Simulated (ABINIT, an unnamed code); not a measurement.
# CaS (Oldhamite): third-order response

Which lines does CaS (Oldhamite) show in Raman and infrared spectra?

Main program and level: ABINIT 10.8.3; DFT LDA, scalar-relativistic, plane waves, PseudoDojo norm-conserving pseudopotentials.

The database entry behind the starting cell differs from later determinations by our own check (0.1 to 0.3 % short, probably kX units), so it need not match the best structure at ambient conditions.

### 1. The structure

It takes space group Fm-3m (No. 225, cubic). Conventional cell: a = 5.562 Å, b = 5.562 Å, c = 5.562 Å, α = 90.00°, β = 90.00°, γ = 90.00°. Ca has 6 S at 2.78 Å nearest. Nearest to S lie 6 Ca at 2.78 Å. Farther neighbours and most contacts between anions are not listed.

As a file:

```cif
data_structure
_symmetry_space_group_name_H-M 'P 1'
_symmetry_Int_Tables_number 1
_cell_length_a 3.9330
_cell_length_b 3.9330
_cell_length_c 3.9330
_cell_angle_alpha 60.000
_cell_angle_beta 60.000
_cell_angle_gamma 60.000
_cell_volume 43.02
loop_
_atom_site_label
_atom_site_type_symbol
_atom_site_fract_x
_atom_site_fract_y
_atom_site_fract_z
_atom_site_occupancy
Ca1 Ca 0.00000 0.00000 0.00000 1
S2 S 0.50000 0.50000 0.50000 1
```

### 2. Relaxing the cell and atoms

The harmonic expansion needs vanishing forces, and a free crystal bears no stress, so cell and atoms are brought to rest. Stress is more sensitive to the basis than forces are: the last 3 Ha under the cutoff are smoothed with ecutsm, and the cutoff is raised above that of the later runs.

The starting cell comes from a relaxation made beforehand in the unnamed code (LDA, PseudoDojo NC).

Input file relax.abi:

```
# relaxation
ionmov 2
optcell 2
dilatmx 1.08
ntime 40
tolmxf 1.0d-05
tolvrs 1.0d-14
prtwf 0
prtden 0
chksymtnons 0

# basis, mesh and filling
ecut 38.0
ecutsm 3.0
ngkpt 8 8 8
nshiftk 1
shiftk 0.0 0.0 0.0
istwfk *1
occopt 1
nband 8
nstep 100
diemac 9.0
prtebands 0
prtgsr 0

# cell and atoms
acell 7.432300048 7.432300048 7.432300048
rprim 
    0.0 0.7071067812 0.7071067812
    0.7071067812 0.0 0.7071067812
    0.7071067812 0.7071067812 0.0
ntypat 2
znucl 20 16
natom 2
typat 1 2
xred 
    0.0 0.0 0.0
    0.5 0.5 0.5
pp_dirpath "./pseudo"
pseudos "Ca.upf, S.upf"
```

Started as:

```bash
OMP_NUM_THREADS=1 mpirun -n 4 abinit relax.abi > relax.log
```

Numbers of over 12 decimals in the logs are rounded to 6 here.

relax.abo, the main output file:

```text
[banners, grids, parts of the stress and lines that vanish by symmetry left out]
- input  file    -> relax.abi
- output file    -> relax.abo
- root for input  files -> relaxi
[...]
Symmetries : space group Fm -3 m (#225); Bravais cF (face-center cubic)
[...]
mpw =        4128          nfft =      110592          nkpt =          29
[...]
== DATASET  1 ==================================================================
[...]
cutoff_energies: {ecut:  38.0, pawecutdg:  -1.0, }
[...]
ETOT  1  -49.860493404408    -4.986E+01 7.932E-02 1.604E+02
 ETOT  2  -49.893203849893    -3.271E-02 1.989E-03 8.139E+01
 ETOT  3  -49.899938654951    -6.735E-03 1.204E-04 7.712E-01
 ETOT  4  -49.900052601812    -1.139E-04 2.417E-05 4.402E-03
 ETOT  5  -49.900054197576    -1.596E-06 9.126E-07 3.570E-03
[...]
ETOT 13  -49.900054521539    -2.814E-12 1.318E-14 1.008E-13
 ETOT 14  -49.900054521537     1.997E-12 2.392E-15 1.100E-15
 At SCF step   14       vres2   =  1.10E-15 < tolvrs=  1.00E-14 =>converged.
[...]
sigma(1 1)=  4.55075376E-08  sigma(3 2)=  0.00000000E+00
  sigma(2 2)=  4.55075376E-08  sigma(3 1)=  0.00000000E+00
  sigma(3 3)=  4.55075376E-08  sigma(2 1)=  0.00000000E+00
[...]
convergence: {deltae:  1.997E-12, res2:  1.100E-15, residm:  2.392E-15, diffor: null, }
etotal    :  -4.99000545E+01
[...]
At Broyd/MD step   1, gradients are converged :
[...]
sigma(1 1)=  4.55075376E-08  sigma(3 2)=  0.00000000E+00
  sigma(2 2)=  4.55075376E-08  sigma(3 1)=  0.00000000E+00
  sigma(3 3)=  4.55075376E-08  sigma(2 1)=  0.00000000E+00
[...]
- sigma(1 1)=  1.33887798E-03  sigma(3 2)=  0.00000000E+00
- sigma(2 2)=  1.33887798E-03  sigma(3 1)=  0.00000000E+00
- sigma(3 3)=  1.33887798E-03  sigma(2 1)=  0.00000000E+00
[...]
fcart     -0.0000000000E+00 -0.0000000000E+00 -0.0000000000E+00
           strten      4.5507537584E-08  4.5507537584E-08  4.5507537585E-08
================================================================================

[key lines of the parts left out:]
pressure_GPa:  -1.3389E-03
Total energy (etotal) [Ha]= -4.99000545215370E+01
```

The job ended after 16 s (4 MPI ranks of Intel Xeon at 2.70GHz, shared host; 61 s of CPU time).

Little changed from the start: no atom moved by 0.005 Å and no cell edge by 0.1 %.

Read from the output:

| Item | Value |
| --- | --- |
| volume per atom | 21.51 Å³ |
| pressure | -0.001339 GPa |

### 3. Self-consistent run for the response

First-order wavefunctions inherit every error of the ground state, hence the very tight tolvrs. The mesh is shifted off Γ, since shifted meshes converge sums over the zone faster.

Input file gs.abi:

```
# ground state
tolvrs 1.0d-16
prtden 1
prtwf 1

# basis, mesh and filling
ecut 30.0
ngkpt 6 6 6
nshiftk 4
shiftk 
    0.5 0.5 0.5
    0.5 0.0 0.0
    0.0 0.5 0.0
    0.0 0.0 0.5
istwfk *1
occopt 1
nband 8
nstep 100
diemac 9.0
prtebands 0
prtgsr 0

# cell and atoms
acell 7.432300048 7.432300048 7.432300048
rprim 
    0.0 0.7071067812 0.7071067812
    0.7071067812 0.0 0.7071067812
    0.7071067812 0.7071067812 0.0
ntypat 2
znucl 20 16
natom 2
typat 1 2
xred 
    0.0 0.0 0.0
    0.5 0.5 0.5
pp_dirpath "./pseudo"
pseudos "Ca.upf, S.upf"
```

Started as:

```bash
OMP_NUM_THREADS=1 mpirun -n 4 abinit gs.abi > gs.log
```

gs.abo, the main output file:

```text
[banners, grids, parts of the stress and lines that vanish by symmetry left out]
- input  file    -> gs.abi
- output file    -> gs.abo
- root for input  files -> gsi
[...]
Symmetries : space group Fm -3 m (#225); Bravais cF (face-center cubic)
[...]
mpw =        2291          nfft =       64000          nkpt =          28
[...]
== DATASET  1 ==================================================================
[...]
cutoff_energies: {ecut:  30.0, pawecutdg:  -1.0, }
[...]
ETOT  1  -49.865016633082    -4.987E+01 4.342E-02 9.246E+01
 ETOT  2  -49.893115119478    -2.810E-02 6.770E-04 4.701E+01
 ETOT  3  -49.899824394715    -6.709E-03 1.189E-04 4.278E-01
 ETOT  4  -49.899933988454    -1.096E-04 1.417E-05 2.463E-03
 ETOT  5  -49.899935329406    -1.341E-06 4.783E-07 2.198E-03
[...]
ETOT 14  -49.899935653677    -1.783E-12 1.208E-16 6.740E-15
 ETOT 15  -49.899935653676     1.137E-12 2.399E-17 3.512E-17
 At SCF step   15       vres2   =  3.51E-17 < tolvrs=  1.00E-16 =>converged.
[...]
sigma(1 1)=  4.91322517E-06  sigma(3 2)=  0.00000000E+00
  sigma(2 2)=  4.91322517E-06  sigma(3 1)=  0.00000000E+00
  sigma(3 3)=  4.91322517E-06  sigma(2 1)=  0.00000000E+00
[...]
convergence: {deltae:  1.137E-12, res2:  3.512E-17, residm:  2.399E-17, diffor: null, }
etotal    :  -4.98999357E+01
[...]
sigma(1 1)=  4.91322517E-06  sigma(3 2)=  0.00000000E+00
  sigma(2 2)=  4.91322517E-06  sigma(3 1)=  0.00000000E+00
  sigma(3 3)=  4.91322517E-06  sigma(2 1)=  0.00000000E+00
[...]
- sigma(1 1)=  1.44552075E-01  sigma(3 2)=  0.00000000E+00
- sigma(2 2)=  1.44552075E-01  sigma(3 1)=  0.00000000E+00
- sigma(3 3)=  1.44552075E-01  sigma(2 1)=  0.00000000E+00
[...]
fcart     -0.0000000000E+00 -0.0000000000E+00 -0.0000000000E+00
           strten      4.9132251699E-06  4.9132251699E-06  4.9132251699E-06
================================================================================

[key lines of the parts left out:]
pressure_GPa:  -1.4455E-01
```

Elapsed: 11 s, on 4 MPI ranks.

Numbers from this step:

```yaml
pressure: -0.1446 GPa
```

The cell stands at -0.14 GPa: the relaxation ran with a smoothed and higher cutoff and on another k mesh.

### 4. The gap at rest

Empty bands on the ground state's density check that the gap assumed so far is there in this cell.

Input file gap.abi:

```
# empty bands on the ground state's density
iscf -2
getden_filepath "gso_DEN"
tolwfr 1.0d-12
nbdbuf 2
prtwf 0

# basis, mesh and filling
ecut 30.0
ngkpt 8 8 8
nshiftk 1
shiftk 0.0 0.0 0.0
istwfk *1
occopt 1
nband 12
nstep 100
diemac 9.0
prtebands 0
prtgsr 0

# cell and atoms
acell 7.432300048 7.432300048 7.432300048
rprim 
    0.0 0.7071067812 0.7071067812
    0.7071067812 0.0 0.7071067812
    0.7071067812 0.7071067812 0.0
ntypat 2
znucl 20 16
natom 2
typat 1 2
xred 
    0.0 0.0 0.0
    0.5 0.5 0.5
pp_dirpath "./pseudo"
pseudos "Ca.upf, S.upf"
```

Started as:

```bash
OMP_NUM_THREADS=1 mpirun -n 4 abinit gap.abi > gap.log
```

gap.abo, the main output file:

```text
[banners, grids, parts of the stress and lines that vanish by symmetry left out]
- input  file    -> gap.abi
- output file    -> gap.abo
- root for input  files -> gapi
[...]
Symmetries : space group Fm -3 m (#225); Bravais cF (face-center cubic)
[...]
mpw =        2286          nfft =       64000          nkpt =          29
[...]
== DATASET  1 ==================================================================
[...]
cutoff_energies: {ecut:  30.0, pawecutdg:  -1.0, }
[...]
-outvars: echo values of variables after computation
            acell      7.4323000480E+00  7.4323000480E+00  7.4323000480E+00 Bohr
================================================================================
```

Run time: 16 s. Hardware: 4 MPI ranks.

Numbers from this step:

```yaml
gap_on_the_k_mesh: 1.973 eV
```

In this cell the gap on the mesh is 2.0 eV, indirect (smallest direct 2.8 eV), so fixed occupations hold.

### 5. Linear response at Γ

The derivative of the wavefunctions by k comes first, since the response to a field is built on it; then the field and the displacements that symmetry doesn't supply are solved at q = 0. By the 2n+1 theorem the first-order wavefunctions also give third derivatives: Raman tensors and the non-linear susceptibility.

It reads the wavefunctions written in step 3.

Input file dfpt_gamma.abi:

```
ndtset 3

# common to the responses
getwfk_filepath "gso_WFK"
kptopt 2
nqpt 1
qpt 0.0 0.0 0.0
asr 0
chneut 0

# d/dk
rfelfd1 2
rfdir1 1 1 1
iscf1 -3
tolwfr1 1.0d-20

# displacements, field
rfphon2 1
rfatpol2 1 2
rfdir2 1 1 1
rfelfd2 3
getddk2 1
tolvrs2 1.0d-10
prepanl2 1
prtden2 1

# third order
optdriver3 5
getden_filepath3 "gso_DEN"
get1den3 2
get1wf3 2
getddk3 1
d3e_pert1_elfd3 1
d3e_pert1_phon3 1
d3e_pert1_atpol3 1 2
d3e_pert1_dir3 1 1 1
d3e_pert2_elfd3 1
d3e_pert2_dir3 1 1 1
d3e_pert3_elfd3 1
d3e_pert3_dir3 1 1 1
usepead3 1
tolvrs3 1.0d-10

# basis, mesh and filling
ecut 30.0
ngkpt 6 6 6
nshiftk 4
shiftk 
    0.5 0.5 0.5
    0.5 0.0 0.0
    0.0 0.5 0.0
    0.0 0.0 0.5
istwfk *1
occopt 1
nband 8
nstep 100
diemac 9.0
prtebands 0
prtgsr 0

# cell and atoms
acell 7.432300048 7.432300048 7.432300048
rprim 
    0.0 0.7071067812 0.7071067812
    0.7071067812 0.0 0.7071067812
    0.7071067812 0.7071067812 0.0
ntypat 2
znucl 20 16
natom 2
typat 1 2
xred 
    0.0 0.0 0.0
    0.5 0.5 0.5
pp_dirpath "./pseudo"
pseudos "Ca.upf, S.upf"
```

Started as:

```bash
OMP_NUM_THREADS=1 mpirun -n 4 abinit dfpt_gamma.abi > dfpt_gamma.log
```

dfpt_gamma.abo, the main output file:

```text
[banners, grids, parts of the stress and lines that vanish by symmetry left out]
- input  file    -> dfpt_gamma.abi
- output file    -> dfpt_gamma.abo
- root for input  files -> dfpt_gammai
[...]
DATASET    1 : space group Fm -3 m (#225); Bravais cF (face-center cubic)
[...]
nfft =       64000          nkpt =         432
[...]
DATASET    2 : space group Fm -3 m (#225); Bravais cF (face-center cubic)
[...]
nfft =       64000          nkpt =         432
[...]
DATASET    3 : space group Fm -3 m (#225); Bravais cF (face-center cubic)
[...]
mpw =        2291          nfft =       64000          nkpt =         432
[...]
== DATASET  1 ==================================================================
[...]
cutoff_energies: {ecut:  30.0, pawecutdg:  -1.0, }
[...]
- 16.00000   6.00000  180309                  znucl, zion, pspdat
[...]
Perturbation : derivative vs k along direction   1
[...]
-ETOT  1  -15.149967535134     -1.515E+01 2.408E-01 0.000E+00
 ETOT  2  -15.346957507457     -1.970E-01 2.538E-02 0.000E+00
 ETOT  3  -15.354752803345     -7.795E-03 1.746E-03 0.000E+00
 ETOT  4  -15.355183837959     -4.310E-04 1.280E-04 0.000E+00
 ETOT  5  -15.355210898936     -2.706E-05 1.357E-05 0.000E+00
[...]
At SCF step   21   max residual=  1.00E-20 < tolwfr=  1.00E-20 =>converged.
[...]
Perturbation : derivative vs k along direction   2
[...]
-ETOT  1  -15.149967534854     -1.515E+01 2.408E-01 0.000E+00
[...]
At SCF step   21   max residual=  1.00E-20 < tolwfr=  1.00E-20 =>converged.
[...]
Perturbation : derivative vs k along direction   3
[...]
-ETOT  1  -15.149967534574     -1.515E+01 2.408E-01 0.000E+00
[...]
At SCF step   21   max residual=  1.00E-20 < tolwfr=  1.00E-20 =>converged.
[...]
1        1       1.4896136612   -0.0000000000
     1        2       0.7448068306   -0.0000000000
     1        3       0.7448068306    0.0000000000
     2        1       0.7448068306   -0.0000000000
     2        2       1.4896136612   -0.0000000000
     2        3       0.7448068306    0.0000000000
     3        1       0.7448068306    0.0000000000
     3        2       0.7448068306    0.0000000000
     3        3       1.4896136612    0.0000000000
[...]
== DATASET  2 ==================================================================
[...]
cutoff_energies: {ecut:  30.0, pawecutdg:  -1.0, }
[...]
Perturbation : displacement of atom   1   along direction   1
[...]
-ETOT  1   5.976451     -2.455E+03 1.079E+01 7.293E+02
[...]
At SCF step   13       vres2   =  5.91E-12 < tolvrs=  1.00E-10 =>converged.
[...]
Perturbation : displacement of atom   2   along direction   1
[...]
-ETOT  1   3.483256     -3.884E+02 1.465E+00 2.449E+03
[...]
At SCF step   12       vres2   =  7.12E-12 < tolvrs=  1.00E-10 =>converged.
[...]
Perturbation : homogeneous electric field along direction   1
[...]
-ETOT  1  -91.181589289242     -9.118E+01 1.422E+01 4.018E+04
[...]
At SCF step   14       vres2   =  2.61E-11 < tolvrs=  1.00E-10 =>converged.
[...]
Perturbation : homogeneous electric field along direction   2
[...]
-ETOT  1  -91.181589287568     -9.118E+01 1.422E+01 4.018E+04
[...]
At SCF step   14       vres2   =  2.61E-11 < tolvrs=  1.00E-10 =>converged.
[...]
Perturbation : homogeneous electric field along direction   3
[...]
-ETOT  1  -91.181589285895     -9.118E+01 1.422E+01 4.018E+04
[...]
ETOT 13  -108.96993973326     -8.242E-12 2.493E-11 3.962E-09
 ETOT 14  -108.96993973326     -2.771E-12 1.069E-12 2.606E-11
 At SCF step   14       vres2   =  2.61E-11 < tolvrs=  1.00E-10 =>converged.
[...]
Dielectric tensor, in cartesian coordinates,
[...]
1    4   1    4         5.4000472319        -0.0000000000
   1    4   2    4         0.0000000000        -0.0000000000
   1    4   3    4        -0.0000000000        -0.0000000000
   2    4   1    4         0.0000000000        -0.0000000000
   2    4   2    4         5.4000472319        -0.0000000000
   2    4   3    4         0.0000000000        -0.0000000000
   3    4   1    4        -0.0000000000        -0.0000000000
   3    4   2    4         0.0000000000        -0.0000000000
   3    4   3    4         5.4000472319        -0.0000000000
  Effective charges, in cartesian coordinates,
[...]
1    1   1    4         2.3542154129         0.0000000000
   2    1   1    4        -0.0000000000         0.0000000000
   3    1   1    4         0.0000000000         0.0000000000
   1    2   1    4        -2.3538489799         0.0000000000
   2    2   1    4         0.0000000000         0.0000000000
[...]
Effective charges, in cartesian coordinates,
[...]
2    4   1    2         0.0000000000         0.0000000000
   3    4   1    2         0.0000000000         0.0000000000
   1    4   2    2         0.0000000000         0.0000000000
   2    4   2    2        -2.3538489286         0.0000000000
   3    4   2    2        -0.0000000000         0.0000000000
   1    4   3    2         0.0000000000         0.0000000000
   2    4   3    2        -0.0000000000         0.0000000000
   3    4   3    2        -2.3538489286         0.0000000000
  Phonon wavevector (reduced coordinates) :  0.00000  0.00000  0.00000
 Phonon energies in Hartree :
[...]
Phonon frequencies in cm-1    :
-  1.319938E+00  1.319938E+00  1.319938E+00  2.426853E+02  2.426853E+02
-  2.426853E+02
  Phonon at Gamma, with non-analyticity in the
[...]
Phonon energies in Hartree :
[...]
Phonon frequencies in cm-1    :
-  1.319938E+00  1.319938E+00  1.319970E+00  2.426853E+02  2.426853E+02
-  3.532537E+02
  Phonon at Gamma, with non-analyticity in the
[...]
Phonon energies in Hartree :
[...]
Phonon frequencies in cm-1    :
-  1.319938E+00  1.319938E+00  1.319970E+00  2.426853E+02  2.426853E+02
-  3.532537E+02
  Phonon at Gamma, with non-analyticity in the
[...]
Phonon energies in Hartree :
[...]
Phonon frequencies in cm-1    :
-  1.319938E+00  1.319938E+00  1.319970E+00  2.426853E+02  2.426853E+02
-  3.532537E+02
[...]
== DATASET  3 ==================================================================
[...]
cutoff_energies: {ecut:  30.0, pawecutdg:  -1.0, }
[...]
1          1       -0.000000000       -0.000000000       -0.000000000
[...]
1          2       -0.000000000       -0.000000000       -0.000000000
[...]
1          3       -0.000000000       -0.000000000       -0.000000000
[...]
2          1       -0.000000000       -0.000000000       -0.000000000
[...]
2          2       -0.000000000       -0.000000000       -0.000000000
[...]
2          3       -0.000000000       -0.000000000       -0.000000000
[...]
strten2     0.0000000000E+00  0.0000000000E+00  0.0000000000E+00
           strten3     0.0000000000E+00  0.0000000000E+00  0.0000000000E+00
================================================================================
```

Wall time 23 min (4 MPI ranks).

This step gave:

| Quantity | Value |
| --- | --- |
| miss of the charge sum rule | 3.66e-4 e |
| largest acoustic frequency at the zone centre before the sum rule | 1.32 cm⁻¹ |
| highest optical zone-centre mode (no LO-TO term) | 242.7 cm⁻¹ |
| lowest optical zone-centre mode | 242.7 cm⁻¹ |
| mean high-frequency dielectric constant | 5.4 |
| largest Born charge in size (third of the trace) | 2.354 e |

Born charge (rows field, columns displacement), before the sum rule (e), principal values of the symmetric part by kind of site:

```tsv
atom	atoms with these values	low	middle	high	mean
Ca1	1	2.35	2.35	2.35	2.35
S2	1	-2.35	-2.35	-2.35	-2.35
```

In full for Ca1:

```
2.35 0.00 0.00
0.00 2.35 0.00
0.00 0.00 2.35
```

High-frequency dielectric tensor:

```
5.40 0.00 0.00
0.00 5.40 0.00
0.00 0.00 5.40
```

The acoustic modes at Γ come out as far as 1.3 cm⁻¹ from zero, where they should vanish, a small numerical error; the Born charges miss their sum rule by 3.7e-4 e, which is good.

(Continued in part 2 of 3.)

[Host names and launcher messages were left out of these logs when they were recorded.]

[Logs are printed without paths, hosts, clocks, repeated set-up lines and the standing remarks that a program may print on its own settings, such as how far it seeks lower states.]

[Hosts, paths, dates, database ids (printed as entryN), source tags and the programs' standing remarks are cut or masked in the printed files.]
